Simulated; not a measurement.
# Preparing GaP (F-43m) as a host crystal, part 2 of 2

Aim: the runs on the perfect crystal GaP (F-43m) that a defect calculation needs first.

Plane-wave PAW DFT, r2SCAN; relaxation of the host's cell and atoms; PAW set soft_1 (the session's first sound run).

So far. Step 3 (Dielectric tensors of the host): The electronic dielectric tensor is isotropic, 10.68. The static dielectric tensor is isotropic, 12.72.

## (5) Defect free supercell at the zone centre

Level of this step: plane-wave PAW DFT, r2SCAN; single point of the defect-free host, a test of the k-point sampling; PAW set soft_1.

The supercell is run at the zone centre, to see how far that sampling misses the dense mesh.

System of this step: GaP (F-43m). The cell holds 54 atoms: 27 Ga and 27 P. Cell: a = 11.565 Å, b = 11.565 Å, c = 11.565 Å, α = 60.0°, β = 60.0°, γ = 60.0°.

pristine.sampling_gamma/input.yaml

```yaml
crystal:
  lattice:
    - [0.0, 8.1774375, 8.1774375]
    - [8.1774375, 0.0, 8.1774375]
    - [8.1774375, 8.1774375, 0.0]
  atoms:
    - { symbol: Ga, position: [0.0, 0.0, 0.0] }
    - { symbol: P, position: [0.25, 0.25, 0.25] }
    - { symbol: Ga, position: [0.0, 0.0, 0.3333333333] }
    - { symbol: P, position: [0.25, 0.25, 0.5833333333] }
    - { symbol: Ga, position: [0.0, 0.0, 0.6666666667] }
    - { symbol: P, position: [0.25, 0.25, 0.9166666667] }
    - { symbol: Ga, position: [0.0, 0.3333333333, 0.0] }
    - { symbol: P, position: [0.25, 0.5833333333, 0.25] }
    - { symbol: Ga, position: [0.0, 0.3333333333, 0.3333333333] }
    - { symbol: P, position: [0.25, 0.5833333333, 0.5833333333] }
    - { symbol: Ga, position: [0.0, 0.3333333333, 0.6666666667] }
    - { symbol: P, position: [0.25, 0.5833333333, 0.9166666667] }
    - { symbol: Ga, position: [0.0, 0.6666666667, 0.0] }
    - { symbol: P, position: [0.25, 0.9166666667, 0.25] }
    - { symbol: Ga, position: [0.0, 0.6666666667, 0.3333333333] }
    - { symbol: P, position: [0.25, 0.9166666667, 0.5833333333] }
    - { symbol: Ga, position: [0.0, 0.6666666667, 0.6666666667] }
    - { symbol: P, position: [0.25, 0.9166666667, 0.9166666667] }
    - { symbol: Ga, position: [0.3333333333, 0.0, 0.0] }
    - { symbol: P, position: [0.5833333333, 0.25, 0.25] }
    - { symbol: Ga, position: [0.3333333333, 0.0, 0.3333333333] }
    - { symbol: P, position: [0.5833333333, 0.25, 0.5833333333] }
    - { symbol: Ga, position: [0.3333333333, 0.0, 0.6666666667] }
    - { symbol: P, position: [0.5833333333, 0.25, 0.9166666667] }
    - { symbol: Ga, position: [0.3333333333, 0.3333333333, 0.0] }
    - { symbol: P, position: [0.5833333333, 0.5833333333, 0.25] }
    - { symbol: Ga, position: [0.3333333333, 0.3333333333, 0.3333333333] }
    - { symbol: P, position: [0.5833333333, 0.5833333333, 0.5833333333] }
    - { symbol: Ga, position: [0.3333333333, 0.3333333333, 0.6666666667] }
    - { symbol: P, position: [0.5833333333, 0.5833333333, 0.9166666667] }
    - { symbol: Ga, position: [0.3333333333, 0.6666666667, 0.0] }
    - { symbol: P, position: [0.5833333333, 0.9166666667, 0.25] }
    - { symbol: Ga, position: [0.3333333333, 0.6666666667, 0.3333333333] }
    - { symbol: P, position: [0.5833333333, 0.9166666667, 0.5833333333] }
    - { symbol: Ga, position: [0.3333333333, 0.6666666667, 0.6666666667] }
    - { symbol: P, position: [0.5833333333, 0.9166666667, 0.9166666667] }
    - { symbol: Ga, position: [0.6666666667, 0.0, 0.0] }
    - { symbol: P, position: [0.9166666667, 0.25, 0.25] }
    - { symbol: Ga, position: [0.6666666667, 0.0, 0.3333333333] }
    - { symbol: P, position: [0.9166666667, 0.25, 0.5833333333] }
    - { symbol: Ga, position: [0.6666666667, 0.0, 0.6666666667] }
    - { symbol: P, position: [0.9166666667, 0.25, 0.9166666667] }
    - { symbol: Ga, position: [0.6666666667, 0.3333333333, 0.0] }
    - { symbol: P, position: [0.9166666667, 0.5833333333, 0.25] }
    - { symbol: Ga, position: [0.6666666667, 0.3333333333, 0.3333333333] }
    - { symbol: P, position: [0.9166666667, 0.5833333333, 0.5833333333] }
    - { symbol: Ga, position: [0.6666666667, 0.3333333333, 0.6666666667] }
    - { symbol: P, position: [0.9166666667, 0.5833333333, 0.9166666667] }
    - { symbol: Ga, position: [0.6666666667, 0.6666666667, 0.0] }
    - { symbol: P, position: [0.9166666667, 0.9166666667, 0.25] }
    - { symbol: Ga, position: [0.6666666667, 0.6666666667, 0.3333333333] }
    - { symbol: P, position: [0.9166666667, 0.9166666667, 0.5833333333] }
    - { symbol: Ga, position: [0.6666666667, 0.6666666667, 0.6666666667] }
    - { symbol: P, position: [0.9166666667, 0.9166666667, 0.9166666667] }
basis:
  ecutwfc: 500
  xc_grid: 2
hamiltonian:
  xc: r2scan
  pseudopotentials: { kind: paw, paw: { folder: soft_1 } }
kpoints:
  mp_grid: { grid: [1, 1, 1] }
scf:
  occupations: { method: fermi_dirac, width: 0.01 }
  max_iter: 100
  lower_state_search: "off"
checkpoint:
  write: "../pristine.sampling_gamma.run"
  compress: false
  write_wavefunctions: false
  write_every: 100000
```

The run is started by

```bash
dft run input.yaml --threads 32 --pin off --max-ram 84787MiB --backend cuda --events-out ev --progress --plain --runs-dir out --max-vram 78GiB
```

Numbers of over 12 decimals in the logs are rounded to 6 here.

The program printed:

```text
[...]
GPU FFT provider: cuFFT
GPU libraries: cuBLAS 13.8.1, cuFFT 12.4.0, cuSOLVER 12.3.2
[...]
Crystal: 54 atoms, lattice volume = 1093.658 Å³
Basis set: ecut = 500 eV, 27725 PW (Γ), exchange–correlation on 180×180×180 points (8 copies of the dense FFT grid, shifted against one another)
Bands: 297, of which v1, the nominal top of the filled ones, is band 243 counted from 1 (242 counted from 0)
Symmetry: 648 space group operations
[...]
k-points: 1
[...]
GPU buffer pool allocated for 729000 grid points (all kernels)
[...]
SCF iter   1: F=-122846.695817 eV  HF=-122850.954156 eV  |Δ(HF+E_count)|=         —  Δρ=5.49e-2  dr2=2.37e1  dr2_τ=5.97e-1  Hψ=1145
[...]
SCF iter   3: F=-122850.164891 eV  HF=-122850.164910 eV  |Δ(HF+E_count)|=   4.66e-1  Δρ=3.63e-3  dr2=2.19e-1  dr2_τ=3.50e-3  Hψ=370
automatic band count: iteration 3 solves 281 bands in place of 297: the levels show a gap, and the empty bands left out lie too high to hold charge; the band table lists the bands solved (type scf.n_extra_bands for more)
SCF iter   4: F=-122850.183958 eV  HF=-122850.188562 eV  |Δ(HF+E_count)|=   2.37e-2  Δρ=1.80e-3  dr2=1.71e-2  dr2_τ=2.61e-4  Hψ=535
[...]
SCF iter   9: F=-122850.189170 eV  HF=-122850.189170 eV  |Δ(HF+E_count)|=   2.06e-7  Δρ=1.17e-6  dr2=2.51e-8  dr2_τ=2.36e-10  Hψ=753
SCF 1 converged in 9 iterations: F = -122850.189170 eV  dr2 = 2.51e-8
[...]
SCF converged after 9 iterations
Free energy (F): -122850.189170 eV
[...]
Internal energy: -122850.189170 eV  (E = F + TS)
E sigma→0 (E₀):  -122850.189170 eV
Fermi energy:    7.954454 eV
[...]
```

Wall time 1.2 s (1 × NVIDIA GB200 with 32 threads of Arm Neoverse V2, shared host); peak memory 1.2 GiB.

## (6) Defect free supercell at the quarter point

The supercell is run at one point off the zone centre, to see how far that sampling misses the dense mesh.

pristine.sampling_quarter/input.yaml, as its differences from pristine.sampling_gamma/input.yaml of step 5:

```diff
@@ -67,3 +67,3 @@
 kpoints:
-  mp_grid: { grid: [1, 1, 1] }
+  mp_grid: { grid: [1, 1, 1], shift: [0.25, 0.25, 0.25] }
 scf:
@@ -73,3 +73,3 @@
 checkpoint:
-  write: "../pristine.sampling_gamma.run"
+  write: "../pristine.sampling_quarter.run"
   compress: false
```

The program printed:

```text
[...]
GPU FFT provider: cuFFT
GPU libraries: cuBLAS 13.8.1, cuFFT 12.4.0, cuSOLVER 12.3.2
[...]
Crystal: 54 atoms, lattice volume = 1093.658 Å³
Basis set: ecut = 500 eV, 27725 PW (Γ), exchange–correlation on 180×180×180 points (8 copies of the dense FFT grid, shifted against one another)
Bands: 297, of which v1, the nominal top of the filled ones, is band 243 counted from 1 (242 counted from 0)
Symmetry: 162 space group operations
k-points: 1
[...]
GPU buffer pool allocated for 729000 grid points (all kernels)
[...]
SCF iter   1: F=-122854.427003 eV  HF=-122857.483198 eV  |Δ(HF+E_count)|=         —  Δρ=5.22e-2  dr2=2.05e1  dr2_τ=5.16e-1  Hψ=1156
[...]
SCF iter   9: F=-122857.216440 eV  HF=-122857.216440 eV  |Δ(HF+E_count)|=   1.77e-7  Δρ=8.58e-7  dr2=1.29e-8  dr2_τ=1.05e-10  Hψ=910
SCF 1 converged in 9 iterations: F = -122857.216440 eV  dr2 = 1.29e-8
[...]
SCF converged after 9 iterations
Free energy (F): -122857.216440 eV
[...]
Internal energy: -122857.216440 eV  (E = F + TS)
E sigma→0 (E₀):  -122857.216440 eV
Fermi energy:    7.909686 eV
[...]
```

Wall time 1.4 s (1 × NVIDIA GB200 with 32 threads); peak memory 1.4 GiB.

## (7) Outcome

| Item | Value |
| --- | --- |
| primitive cell vectors, lengths | 3.855, 3.855, 3.855 Å |
| electronic dielectric constant | 10.68 |
| static dielectric constant | 12.72 |
| gap on the k-mesh of the response run (PBEsol) | 1.52 eV |
| energy an atom at the zone centre alone less that on the dense mesh | 0.242 eV |
| energy an atom at one point at (¼, ¼, ¼) less that on the dense mesh | 0.112 eV |

The k-mesh can miss the band edges, so this gap is an upper bound at this level. All at zero temperature.

[Logs are printed without paths, hosts, clocks, repeated set-up lines and the standing remarks that a program may print on its own settings, such as how far it seeks lower states.]

[Hosts, paths, dates, database ids (printed as entryN), source tags and the programs' standing remarks are cut or masked in the printed files.]

[Runs of the host that timed out are not shown.]

[For some hosts the program warned that the k-mesh of the response run may be too coarse for force constants and the static dielectric constant; such warnings are not always shown.]

[The program warned that the k-mesh of a response run behind this text may be too coarse: force constants, and the static dielectric constant and all else formed from them, are not shown converged.]
